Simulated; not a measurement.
# I_N in Si3N4 (P6_3/m), charge 0, part 2 of 2

One charge state (0) of a substitutional impurity in Si3N4 (P6_3/m), run in a cell of 126 host atoms with 1 N taken out and 1 I put in.

Plane-wave PAW DFT, PBEsol; relaxation and single points of a defect supercell.

So far. Step 2 (Relaxation, PBEsol): Among the atoms that came to bonding distance: Si59–Si17 2.15 Å (from 2.91); Si56–Si52 2.53 Å (from 3.00); Si56–N76 1.97 Å (from 3.09).

## 3. Levels and charges at this geometry

Level of this step: plane-wave PAW DFT, PBEsol; single point of a neutral defect supercell on the structure relaxed with PBEsol; PAW set soft_1.

Defect states can disperse in a cell of this size, so the energy is taken again at a 2×2×2 shifted mesh, on the relaxed structure. This run also reports how far each state near the gap is spread.

The sampling is now a 2×2×2 shifted mesh.

Contents of q0.point/input.yaml:

```yaml
crystal:
  checkpoint: "../q0.relax.run"
  host: checkpoint
basis:
  ecutwfc: 420
  xc_grid: 2
hamiltonian:
  xc: pbesol
  pseudopotentials: { kind: paw, paw: { folder: soft_1 }, xc_functional: pbe }
kpoints:
  mp_grid: { grid: [2, 2, 2], shift: [0.5, 0.5, 0.5] }
scf:
  occupations: { method: fermi_dirac, width: 0.01 }
  max_iter: 100
output:
  forces: true
  eigenvalues: true
  charged_corrections:
    epsilon: [4.29, 4.29, 4.37]
    static_epsilon: [8.29, 8.29, 8.25]
    defect_position: [0.576408, 0.453208, 0.583333]
  eigenstates: { localisation: true }
  populations: true
  band_densities: [{ bands: [v1, v1] }, { bands: [c1, c1] }]
  write_density: true
  write_potential: true
  volumetric_format: npy
  elf: true
checkpoint:
  read: "../q0.relax.run"
  write: "../q0.point.run"
  compress: false
  write_wavefunctions: false
  write_every: 100000
```

Run with:

```sh
> dft run input.yaml --threads 4 --pin off --max-ram 15073MiB --backend cpu --events-out ev --progress --plain --runs-dir out
```

Numbers of over 12 decimals in the logs are rounded to 6 here.

The log of the run:

```text
[...]
crystal.checkpoint: the structure is that of <dir>, a `relax` run, at its step 18: its result, under pbesol at a charge of 0 e; 126 atoms read, 0 with a starting moment; crystal.structure_sha256 for this input is
[...]
Crystal: 126 atoms, lattice volume = 1318.628 Å³
Basis set: ecut = 420 eV, 25805 PW (Γ), exchange–correlation on 180×180×120 points (8 copies of the dense FFT grid, shifted against one another)
Bands: 420, of which v1, the nominal top of the filled ones, is band 294 counted from 1 (293 counted from 0)
Symmetry: 1 space group operations
[...]
k-points: 4 of 8 (time reversal used)
[...]
iter 1 solved again at ethr=1.60e-7 eV; its pass at ethr=3.10e-3 eV (dr2=9.40e-4 eV) is discarded
[...]
SCF iter   4: F=-68007.410379 eV  HF=-68007.410379 eV  |F-HF|=2.07e-8  |Δ(HF+E_count)|=   7.64e-9  Δρ=1.61e-6  dr2=4.23e-8  ethr=1.70e-11  ⟨swp⟩=14.0  Hψ=12427  notcnv=0
SCF 1 converged in 4 iterations: F = -68007.410379 eV  dr2 = 4.23e-8
[...]
SCF converged after 4 iterations
Free energy (F): -68007.410379 eV
[...]
Internal energy: -68007.410379 eV  (E = F + TS)
E sigma→0 (E₀):  -68007.410379 eV
Fermi energy:    11.687508 eV
[...]
--- Forces (eV/Å), atoms counted from 1 ---
  atom   1  Si     0.00165055    -0.00088331     0.00299949
  atom   2  Si    -0.00019524     0.00057063     0.00164989
  [... 38 atoms left out ...]
  atom  41  N     -0.00204972     0.00108981    -0.00449230
  [... 14 atoms left out ...]
  atom  56  Si    -0.00060322    -0.00414103     0.00036414
  [... 2 atoms left out ...]
  atom  59  Si     0.00326748    -0.00430337    -0.00049384
  [... 2 atoms left out ...]
  atom  62  N     -0.00484200    -0.00051932    -0.00253321
  [... 3 atoms left out ...]
  atom  66  N     -0.00251862     0.00358548     0.00005810
  [... 14 atoms left out ...]
  atom  81  N     -0.00071935     0.00041547    -0.00453401
  [... 1 atom left out ...]
  atom  83  I     -0.00029970    -0.00082105     0.00219103
  [... 17 atoms left out ...]
  atom 101  Si    -0.00257169    -0.00252635    -0.00426208
  [... 6 atoms left out ...]
  atom 108  N     -0.00212894    -0.00184767    -0.00015235
  [... 14 atoms left out ...]
  atom 123  N      0.00563930    -0.00031024     0.00330294
  [... 3 atoms left out ...]
  max |Σ_I F_I| component: 6.56e-5 eV/Å
--- Band table (eV) ---
[...]
[... further k-points left out ...]
--- Löwdin populations: 126 sites ---
  site symbol       q [e]
     0     Si      2.6416
     1     Si      2.6398
  [... 38 atoms left out ...]
    40      N      5.9198
  [... 14 atoms left out ...]
    55     Si      2.8009
  [... 2 atoms left out ...]
    58     Si      3.1671
  [... 2 atoms left out ...]
    61      N      5.8933
  [... 3 atoms left out ...]
    65      N      5.8971
  [... 14 atoms left out ...]
    80      N      5.9119
  [... 1 atom left out ...]
    82      I     16.5758
  [... 17 atoms left out ...]
   100     Si      2.8614
  [... 6 atoms left out ...]
   107      N      5.8880
  [... 14 atoms left out ...]
   122      N      5.9093
  [... 3 atoms left out ...]
  spilling = 0.014119 (of n_electrons = 588.000000)
--- Band densities, each state counted as filled ---
  window                                       electrons  max residual (eV)  cut levels
  bands: [v1, v1]                               2.000000             3.1e-9           0
  bands: [c1, c1]                               2.000000             3.3e-4           0
```

It took 3.7 min on 4 threads of Arm Neoverse V1, shared host; peak memory 9 GiB; 15 min of CPU time.

Reading the cycles: dr2 is the Hartree energy of the density residual (eV), the measure of convergence; HF is the Harris–Foulkes estimate of the energy, which meets the free energy F at convergence.

Under PBEsol at a 2×2×2 shifted mesh the largest force component on this structure is 0.01 eV/Å.

From eigenstates.tsv, first k-point; energies on the run's zero. The participation number counts the atoms that a state is spread over, of 126; bands count from 0.

```csv
spin,band,energy (eV),occupation,participation,largest share on,share
both,288,7.958,2.00,41.3,N103,0.07
both,289,8.021,2.00,35.6,N22,0.08
both,290,8.112,2.00,44.0,N39,0.06
both,291,8.211,2.00,24.5,N24,0.12
both,292,8.382,2.00,12.1,I83,0.19
both,293,10.780,2.00,7.9,Si59,0.28
both,294,12.599,0.00,31.5,Si56,0.09
both,295,12.751,0.00,85.3,I83,0.03
both,296,12.805,0.00,46.0,Si101,0.08
both,297,12.872,0.00,39.7,Si101,0.11
both,298,12.966,0.00,67.0,I83,0.05
```

Under PBEsol at the first k-point of a 2×2×2 shifted mesh, the highest filled state is spread over 8 of 126 atoms, and the lowest empty one, 1.82 eV above it, is spread over 31 of 126 atoms.

Löwdin populations of the atoms near the centre, and their excess over far atoms of the same element, which can also hold differences between inequivalent host sites (the log counts sites from 0):

```csv
atom,distance from the centre (Å),electrons,excess
I83,0.70,16.576,-
Si101,2.11,2.861,0.220
Si59,2.48,3.167,0.526
Si56,2.65,2.801,0.160
N108,2.90,5.888,-0.019
N66,2.90,5.897,-0.010
N41,2.91,5.920,0.013
N62,2.96,5.893,-0.013
```

Smooth density of the highest filled band in the ab plane at fractional z = 0.583, through the centre, with atoms of Si and N and I within 0.45 Å of it.

Ten steps, logarithmic in the rise over the least value, from '0' (-0.02 × 1e-2 Å⁻³) to '9' (1.51 × 1e-2 Å⁻³), each cell a mean:
```
1111111111111111111111111111111111111
1111111111111112222211111111111111111
1111111111111122111221111111211112211
2122221112111111123332221123322133222
2223221233221112345534531344432244332
1223221232211122345578524555431244321
2333321211111122233575356654321222212
5433211111111112211234566542211222136
4222111111111111112345554322223554246
2111111111111111122344332233357875323
1111111111111111122333322234689865211
1111111111111111123344554456899743211
2111111222111111233456666667887576322
2111112221111111234554535666545996543
1111111111112111223346602332236646542
1111111111112211234555421111222244421
1211111111222123556655321111111233211
1111111112211123555443211111112221111
1111111111112222222222111111111111111
1112221112212343321111211111111111111
1122222123212344321223221111111112221
1122222223212333212322211111111122211
1111112211111221112211111111111111111
1111111111111111111111111111111111111
```
Columns run along a (13.2 Å), rows up along b (13.2 Å). Atoms in or near the plane, at fractional coordinates: Si at (0.02, 0.81), Si at (0.35, 0.47), Si at (0.69, 0.14), Si at (0.18, 0.21), Si at (0.53, 0.88), Si at (0.87, 0.55), Si at (0.12, 0.65), Si at (0.38, 0.24), Si at (0.79, 0.98), N at (0.01, 0.67), N at (0.32, 0.33), N at (0.67, 0.00), N at (0.21, 0.46), N at (0.55, 0.12) and more.

Smooth density of the lowest empty band in the ab plane at fractional z = 0.583, through the centre, with atoms of Si and N and I within 0.45 Å of it.

Ten steps, logarithmic in the rise over the least value, from '0' (0.00 Å⁻³) to '9' (0.16 Å⁻³), each cell a mean:
```
2222102332100000000000110111000000011
2221012322111110000000000121100000001
2332001111001100000000000111000000001
2221000000000000000000000000000012101
0000000000000000000000000000000022100
0000000000000000000000000000000110000
0000000000000000000100000000000000000
0000000000000000000000000000000000000
0000000000000000000000000000000000000
0000000000000000000000000000000000000
0000000000000000000000000000010000000
0000000001000000000000001111111000000
0001110011011111000000112221110000000
0001101100122221000001112211000001000
0000000000122100000001000000000000000
0000011111113321110000000000000000000
0001223333455432221000000000000000000
0112344432222234553100000000000000000
0124553223321478875201001221000000000
1246764123326899975221134421000001100
1356775313257999874343555210000022100
2456665642357888752324553100000110001
3345544421135665410002321110000000011
2333321222002221000000013200000000012
```
Columns run along a (13.2 Å), rows up along b (13.2 Å). Atoms in or near the plane, at fractional coordinates: Si at (0.02, 0.81), Si at (0.35, 0.47), Si at (0.69, 0.14), Si at (0.18, 0.21), Si at (0.53, 0.88), Si at (0.87, 0.55), Si at (0.12, 0.65), Si at (0.38, 0.24), Si at (0.79, 0.98), N at (0.01, 0.67), N at (0.32, 0.33), N at (0.67, 0.00), N at (0.21, 0.46), N at (0.55, 0.12) and more.

Valence density in the ab plane at fractional z = 0.583, through the centre, with atoms of Si and N and I within 0.45 Å of it. It is the smooth field of the valence electrons, not physical close to the nuclei.

Values in units of 1e0 e/Å³, 13 rows by 16 columns, each cell a mean:
```
0.0 0.1 0.1 0.1 0.1 0.1 0.1 0.1 0.2 0.8 1.8 0.8 0.2 0.2 0.1 0.0
0.2 0.3 0.1 0.1 0.4 0.2 0.1 0.2 0.2 0.4 0.2 0.1 0.2 0.2 0.6 0.4
0.3 0.2 0.2 1.6 2.4 0.3 0.1 0.3 1.6 1.5 0.2 0.1 0.2 1.4 2.8 0.8
1.8 0.6 0.5 1.4 0.6 0.0 0.0 0.5 2.2 0.9 0.1 0.1 0.2 0.7 0.6 0.7
2.1 0.5 0.2 0.2 0.0 0.0 0.0 0.2 0.2 0.1 0.1 0.1 0.1 0.1 0.3 1.8
0.2 0.2 0.2 0.1 0.1 0.1 0.2 0.1 0.1 0.1 0.1 0.1 0.1 0.2 0.3 0.4
0.1 0.1 0.4 2.0 1.3 0.3 0.2 0.1 0.1 0.8 1.0 0.2 0.2 0.5 1.3 0.4
0.1 0.1 1.0 1.9 0.7 0.7 0.4 0.1 1.5 9.7 3.2 0.2 0.2 1.9 2.4 0.3
0.1 0.1 0.1 0.2 1.5 2.8 0.6 0.4 1.1 1.9 0.3 0.0 0.1 0.5 0.3 0.1
0.1 0.1 0.2 0.4 1.2 0.9 0.3 0.3 0.1 0.1 0.1 0.1 0.1 0.1 0.1 0.1
0.2 0.2 0.2 0.6 0.8 0.4 0.2 0.2 0.7 1.1 0.4 0.2 0.2 0.1 0.9 0.9
0.1 0.1 0.5 2.7 1.7 0.2 0.1 0.5 2.5 1.6 0.4 0.4 0.2 0.9 2.8 0.9
0.0 0.0 0.4 0.8 0.2 0.1 0.1 0.2 0.4 0.3 2.0 1.8 0.4 0.6 0.4 0.1
```
Columns run along a (13.2 Å), rows up along b (13.2 Å). Atoms in or near the plane, at fractional coordinates: Si at (0.02, 0.81), Si at (0.35, 0.47), Si at (0.69, 0.14), Si at (0.18, 0.21), Si at (0.53, 0.88), Si at (0.87, 0.55), Si at (0.12, 0.65), Si at (0.38, 0.24), Si at (0.79, 0.98), N at (0.01, 0.67), N at (0.32, 0.33), N at (0.67, 0.00), N at (0.21, 0.46), N at (0.55, 0.12) and more.

## 4. Outcome

```
charge                                                                 : 0
total moment                                                           : none, the run has no spin polarisation
energy gained in the first finished relaxation of this state as set up : 30.98 eV, from the randomly displaced start
largest displacement from the ideal sites                              : 0.92 Å
neighbours of I83                                                      : Si 2.37, Si 2.52, Si 2.61, N 2.77, N 2.81, N 2.84 Å
move of I83 off its site                                               : 0.70 Å
highest filled state at the first k-point                              : spread over 8 of 126 atoms
lowest empty state at the first k-point                                : 1.82 eV above it, spread over 31 of 126 atoms
```

In words: At charge 0 the cell relaxes by 30.98 eV from its start (a figure that depends in part on that start) in its first finished relaxation; after the last one (PBEsol) atoms stand up to 0.92 Å from the ideal sites; at the first k-point the highest filled state is spread over 8 of 126 atoms and the lowest empty one lies 1.82 eV above it. place-levels (PBEsol) holds charge 0 at 0 μB, and puts (+1/0) at 2.63 eV and (0/−1) at 3.93 eV above the valence top, with a gap of 4.19 eV. The energy fell by 30.976 eV from the randomly displaced start; against the sites as typed, Si56 ends farthest off, by 0.92 Å, once the mean shift is taken out. I83 ends 0.70 Å from where it was put, so the defect's name tells the start alone. What this leaves open: the images are only 8.7 Å apart; PBEsol makes the gap too small and tends to spread out bound carriers; spin–orbit coupling, which can matter with heavy atoms, is left out.

[Logs are printed without paths, hosts, clocks, repeated set-up lines and the standing remarks that a program may print on its own settings, such as how far it seeks lower states.]

[Hosts, paths, dates, database ids (printed as entryN), source tags and the programs' standing remarks are cut or masked in the printed files.]

[A defect's name tells the site on which it was built; relaxed atoms can leave that site.]

[For some hosts the program warned that the k-mesh of the response run may be too coarse for force constants and the static dielectric constant; such warnings are not shown here.]
